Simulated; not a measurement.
# Optical response of a layer of SnSeO (model structure), part 2 of 2

A sheet has no bulk dielectric constant, so the results for SnSeO (model structure) are given per area. The structure is a model built here, which may or may not match a known phase.

DFT, PBE, plane-wave PAW, default files, scalar-relativistic, independent-particle optical response without local fields.

So far: Set-up; Relaxation.

### 3. Ground state and bands

First the ground state: is it a metal or has it a gap?

This step: DFT, PBE, plane-wave PAW, default files, scalar-relativistic, ground state.

Contents of input.yaml:

```yaml
crystal:
  lattice:
    - [3.5472674053, 3.0e-09, 0.0]
    - [-1.7736337053, 3.0720236855, 0.0]
    - [0.0, 0.0, 29.2850772986]
  atoms:
    - { symbol: Sn, position: [0.3333333333, 0.6666666667, 0.3154385991] }
    - { symbol: Se, position: [0.0, 0.0, 0.3729704399] }
    - { symbol: O, position: [0.6666666667, 0.3333333333, 0.2843349438] }
  periodic: [true, true, false]
kpoints:
  mp_grid: { grid: [9, 9, 1] }
  band_path:
    path:
      - [0.0, 0.0, 0.0]
      - [0.5, 0.0, 0.0]
      - [0.33333333, 0.33333333, 0.0]
      - [0.0, 0.0, 0.0]
    npoints: 20
scf:
  occupations: { method: fermi_dirac, width: 0.05 }
  n_extra_bands: 7
hamiltonian:
  xc: pbe
  pseudopotentials: { kind: paw }
output:
  forces: true
  stress: true
  populations: true
  write_bands: true
```

The run is started by

```bash
> dft run input.yaml --threads 4 --pin off --max-ram 8192MiB --backend cpu --events-out ev --progress --plain --runs-dir out
```

Numbers of over 12 decimals in the logs are rounded to 6 here.

The program printed:

```text
[...]
Crystal: 3 atoms, lattice volume = 319.128 Å³
Basis set: ecut = 420 eV, 6163 PW (Γ), exchange–correlation on 48×48×400 points (8 copies of the dense FFT grid, shifted against one another)
Bands: 25, of which v1, the nominal top of the filled ones, is band 18 counted from 1 (17 counted from 0)
Symmetry: 6 space group operations
[...]
k-points: 12 of 81 (time reversal used)
[...]
SCF iter   1: F=—  HF=-12060.158995 eV  |F-HF|=—  |Δ(HF+E_count)|=         —  Δρ=3.60e-3  dr2=2.31e-1  ethr=1.77e-3  ⟨swp⟩=12.8  Hψ=2267  notcnv=0  defer=13
[...]
SCF iter   9: F=-12060.133880 eV  HF=-12060.133880 eV  |F-HF|=1.22e-8  |Δ(HF+E_count)|=   2.34e-8  Δρ=1.97e-6  dr2=1.30e-8  ethr=2.48e-10  ⟨swp⟩=9.4  Hψ=1335  notcnv=0
SCF 1 converged in 9 iterations: F = -12060.133880 eV  dr2 = 1.30e-8
[...]
NSCF: frozen V_eff on 61 k-points
SCF converged after 9 iterations
Free energy (F): -12060.133880 eV
[...]
Internal energy: -12060.130683 eV  (E = F + TS)
E sigma→0 (E₀):  -12060.132281 eV
Entropy (-TS):   -0.003197 eV (-1.066 meV/atom)
Fermi energy:    -5.381262 eV
[...]
--- Forces (eV/Å), atoms counted from 1 ---
  atom   1  Sn    -0.00000000     0.00000000    -0.01421771
  atom   2  Se     0.00000000    -0.00000000     0.00369417
  atom   3  O      0.00000000    -0.00000000     0.01060271
  max |Σ_I F_I| component: 7.92e-5 eV/Å
--- 2D stress c σ (N/m, compression-positive) ---
        0.000074       0.000000       0.000000
        0.000000       0.000074       0.000000
        0.000000       0.000000       0.000000
  P = ½ c Tr σ = 0.0001 N/m
--- Band table (eV; the first three rows and the last of 12) ---
  k-point 0: bands = [... 14 lower, -8.7825, -7.6693, -5.6261, -5.3969, -5.3969, -1.6649, -0.4815, -0.1322, ... 3 higher]
  k-point 1: bands = [... 14 lower, -8.8968, -7.5532, -6.3742, -5.5496, -5.1450, -1.2301, -0.5094, 0.0732, ... 3 higher]
  k-point 2: bands = [... 14 lower, -9.1786, -7.7768, -7.3889, -5.8699, -4.4089, -1.7694, -0.1252, 0.6550, ... 3 higher]
  k-point 11: bands = [... 14 lower, -9.8379, -9.5598, -7.4785, -6.9274, -3.6794, -0.5421, 0.1711, 0.6000, ... 3 higher]
  the weakly bound empty levels are not read free of the cell's end (no_gap_told)
--- Löwdin populations: 3 sites ---
  site symbol       q [e]
     0     Sn     12.8404
     1     Se     16.2663
     2      O      6.7471
  spilling = 0.004063 (of n_electrons = 36.000000)
```

Wall time 6.7 s (4 threads of Intel Xeon Platinum 8488C (Sapphire Rapids), shared host); peak memory 0.77 GiB; 25 s of CPU time.

Reading the cycles: dr2 is the Hartree energy of the density residual (eV), the measure of convergence; HF is the Harris–Foulkes estimate of the energy, which meets the free energy F at convergence.

Read-outs, printed or worked out from the files:

* free energy: -12060.1339 eV
* Fermi energy: -5.381 eV
* electrons: 36
* symmetry operations: 6
* gap on the path: 0 eV

There are states at the Fermi level within the smearing, so the occupations stay smeared and the carriers get a Drude term. The cell is left with forces up to 0.01 eV/Å after its relaxation.

The electronic bands at the labelled points (eV, zero at the Fermi level; # counts the bands kept):

```tsv
point	#3	#4	#5	#6	#7	#8	#9	#10
Γ	-3.40	-2.29	-0.24	-0.02	-0.02	3.72	4.90	5.25
halfway	-3.88	-2.65	-1.98	-0.57	1.09	3.49	5.38	6.21
M	-4.32	-3.08	-1.78	-0.96	0.62	3.98	5.39	6.18
halfway	-4.71	-3.31	-1.83	-1.64	1.26	4.99	5.33	6.07
K	-4.46	-4.18	-2.10	-1.55	1.70	4.84	5.55	5.98
halfway	-4.28	-2.61	-1.99	-1.20	1.35	4.01	5.36	6.49
Γ	-3.40	-2.29	-0.24	-0.02	-0.02	3.72	4.90	5.25
```

### 4. Spectrum

With the density converged, the vertical transitions are summed over the zone.

This step: DFT, PBE, plane-wave PAW, default files, scalar-relativistic, independent-particle optical response without local fields.

input.yaml, the sections that differ from step 3:

```yaml
kpoints:
  mp_grid: { grid: [11, 11, 1] }
scf:
  occupations: { method: fermi_dirac, width: 0.05 }
output:
  optics:
    e_range: [0, 10]
    de: 0.05
    sigma: 0.1
    drude_damping: 0.03
    nscf_kmesh: { grid: [21, 21, 1] }
    bands: { spectra_wanted_up_to: 10 }
# crystal, hamiltonian: as in step 3
```

The program printed:

```text
[...]
Crystal: 3 atoms, lattice volume = 319.128 Å³
Basis set: ecut = 420 eV, 6163 PW (Γ)
Bands: 22, of which v1, the nominal top of the filled ones, is band 18 counted from 1 (17 counted from 0)
Symmetry: 6 space group operations
[...]
k-points: 16 of 121 (time reversal used)
[...]
SCF iter   1: F=—  HF=-12060.160183 eV  |F-HF|=—  |Δ(HF+E_count)|=         —  Δρ=3.69e-3  dr2=2.45e-1  ethr=1.77e-3  ⟨swp⟩=13.4  Hψ=2671  notcnv=0
[...]
SCF iter  13: F=-12060.133501 eV  HF=-12060.133501 eV  |F-HF|=2.55e-11  |Δ(HF+E_count)|=  3.64e-12  Δρ=1.06e-8  dr2=4.27e-13  ethr=1.00e-12  ⟨swp⟩=2.4  Hψ=716  notcnv=0
SCF 1 converged in 13 iterations: F = -12060.133501 eV  dr2 = 4.27e-13
[...]
WARN: output.optics: on 3 of the rows wanted, those up to 10.000 eV, the energy-loss function is not bounded in the bands left out, and is left empty along some axis. In full: what the bands over the 50 summed would add to eps1, eps2 and the energy-loss function is held between a lower and an upper bound (8 Lanczos steps). eps1, eps2 and their loss function (loss_summed_bands) are given on every row as the summed ban [...]
SCF converged after 13 iterations
Free energy (F): -12060.133501 eV
[...]
Internal energy: -12060.129404 eV  (E = F + TS)
E sigma→0 (E₀):  -12060.131453 eV
Entropy (-TS):   -0.004097 eV (-1.366 meV/atom)
Fermi energy:    -5.389407 eV
[...]
--- Band table (eV; the first three rows and the last of 16) ---
  k-point 0: bands = [... 14 lower, -8.7816, -7.6689, -5.6265, -5.3988, -5.3988, -1.6656, -0.4854, -0.1327]
  k-point 1: bands = [... 14 lower, -8.8593, -7.5817, -6.1260, -5.5044, -5.2659, -1.2876, -0.4928, -0.0046]
  k-point 2: bands = [... 14 lower, -9.0641, -7.4750, -7.2772, -5.7504, -4.6572, -1.5159, -0.3175, 0.4132]
  k-point 15: bands = [... 14 lower, -9.9982, -9.3095, -7.4649, -6.9414, -3.7342, -0.4758, 0.1362, 0.5686]
  the weakly bound empty levels are not read free of the cell's end (no_gap_told)
```

Wall time 57 s (4 threads); peak memory 2.3 GiB; 3.7 min of CPU time.

Numbers from this step:

```
strongest absorbance peak                           : 4.339 eV
peak absorbance                                     : 17.47 %
bands summed                                        : 50
spectra valid up to                                 : 16.36 eV
program's estimate of the k-sum error in Im epsilon : 0.06 %
electrons in the f-sum                              : 13.22
```

The absorbance of the free sheet, E ∥ x or y has structure finer than the step of the table below, so its rows give means over 0.25 eV, whole bins alone (the curve runs from 0.3 to 10 eV). Peaks (eV: height): 3.100: 4.38, 4.350: 17.5, 5.150: 16.8, 6.400: 15.7, 7.050: 13.9, 8.050: 9.75, 8.750: 10.4.

The absorbance of the free sheet, E ∥ x or y by photon energy; means over each step:

photon energy (eV), absorbance of the free sheet, E ∥ x or y (%) and a bar:
```
     0.50        1.5 ##
     0.75        0.8 #
     1.00        0.5 
     1.25        0.3 
     1.50        0.9 #
     1.75        2.5 ####
     2.00        1.6 ##
     2.25        1.0 #
     2.50        2.6 ####
     2.75        3.2 ######
     3.00        3.9 #######
     3.25        2.9 #####
     3.50        2.2 ####
     3.75        3.9 #######
     4.00        8.1 ###############
     4.25       16.1 ##############################
     4.50       14.5 ###########################
     4.75       11.7 ######################
     5.00       15.7 #############################
     5.25       14.9 ############################
     5.50       10.7 ####################
     5.75       10.1 ###################
     6.00       11.7 ######################
     6.25       14.5 ###########################
     6.50       14.2 ##########################
     6.75        9.8 ##################
     7.00       12.1 ######################
     7.25        9.1 #################
     7.50        8.9 ################
     7.75        7.0 #############
     8.00        8.9 ################
     8.25        7.9 ##############
     8.50        8.0 ###############
     8.75        9.8 ##################
     9.00        6.9 ############
     9.25        6.9 ############
     9.50        7.3 #############
     9.75        6.4 ############
```

The Im polarisability per area, E ∥ x or y has structure finer than the step of the table below, so its rows give means over 0.25 eV, whole bins alone (the curve runs from 0.3 to 10 eV). Peaks (eV: height): 1.700: 2.47, 3.100: 2.32, 4.350: 7.73, 5.050: 6.23, 6.400: 4.60, 7.050: 3.62.

Table of Im polarisability per area, E ∥ x or y by photon energy; means over each step:

```tsv
photon energy (eV)	Im polarisability per area, E ∥ x or y (Å)
0.50	5.04
0.75	1.65
1.00	0.739
1.25	0.419
1.50	0.889
1.75	2.31
2.00	1.26
2.25	0.736
2.50	1.66
2.75	1.92
3.00	2.15
3.25	1.48
3.50	1.00
3.75	1.72
4.00	3.52
4.25	7.19
4.50	5.97
4.75	4.40
5.00	5.92
5.25	5.32
5.50	3.45
5.75	3.08
6.00	3.48
6.25	4.29
6.50	4.05
6.75	2.55
7.00	3.11
7.25	2.20
7.50	2.04
7.75	1.54
8.00	1.93
8.25	1.65
8.50	1.61
8.75	1.97
9.00	1.29
9.25	1.25
9.50	1.31
9.75	1.11
```

Table of Re polarisability per area, E ∥ x or y by photon energy:

```tsv
photon energy (eV)	Re polarisability per area, E ∥ x or y (Å)
0.50	-3.18
0.75	-0.0371
1.00	1.52
1.25	2.53
1.50	4.00
1.75	2.97
2.00	2.13
2.25	3.24
2.50	3.72
2.75	3.31
3.00	3.23
3.25	2.35
3.50	3.84
3.75	5.01
4.00	6.87
4.25	4.44
4.50	0.633
4.75	1.45
5.00	1.42
5.25	-1.27
5.50	-0.900
5.75	-0.0914
6.00	0.394
6.25	-0.0769
6.50	-1.79
6.75	-1.52
7.00	-0.685
7.25	-1.94
7.50	-1.22
7.75	-1.34
8.00	-0.781
8.25	-1.14
8.50	-0.794
8.75	-1.04
9.00	-1.36
9.25	-0.961
9.50	-1.01
9.75	-0.970
10.00	-0.804
```

### 5. Outcome

```yaml
gap_on_the_path: 0 eV
strongest_absorbance_peak: 4.34 eV
peak_absorbance: 17.5 %
```

What this shows: At this level (PBE, independent particles) the SnSeO sheet is metallic or nearly so and absorbs 0.9 % of green light at normal incidence. In the base run the highest peak of the absorbance, the carriers’ rise at the lowest energies apart, is 17.5 % of normally incident light, at 4.34 eV (E ∥ x, up to 10 eV). The carriers' damping of 0.03 eV is typed, not computed; it shapes the response at the lowest energies. Spin-orbit coupling is left out although heavy atoms are present. In the base run the cell is 29.3 Å high, and the in-plane polarisability is (ε − 1) times that height over 4π; a run in another cell uses its own height. Bands touch or overlap by little at this level, so the carriers are few and their weight hangs on smearing, mesh and functional. The Fermi-Dirac width of 0.05 eV acts as an electron temperature of 580 K in the carriers' term.

[Logs are printed without paths, hosts, clocks, repeated set-up lines and the standing remarks that a program may print on its own settings, such as how far it seeks lower states.]

[Hosts, paths, dates, database ids (printed as entryN), source tags and the programs' standing remarks are cut or masked in the printed files.]
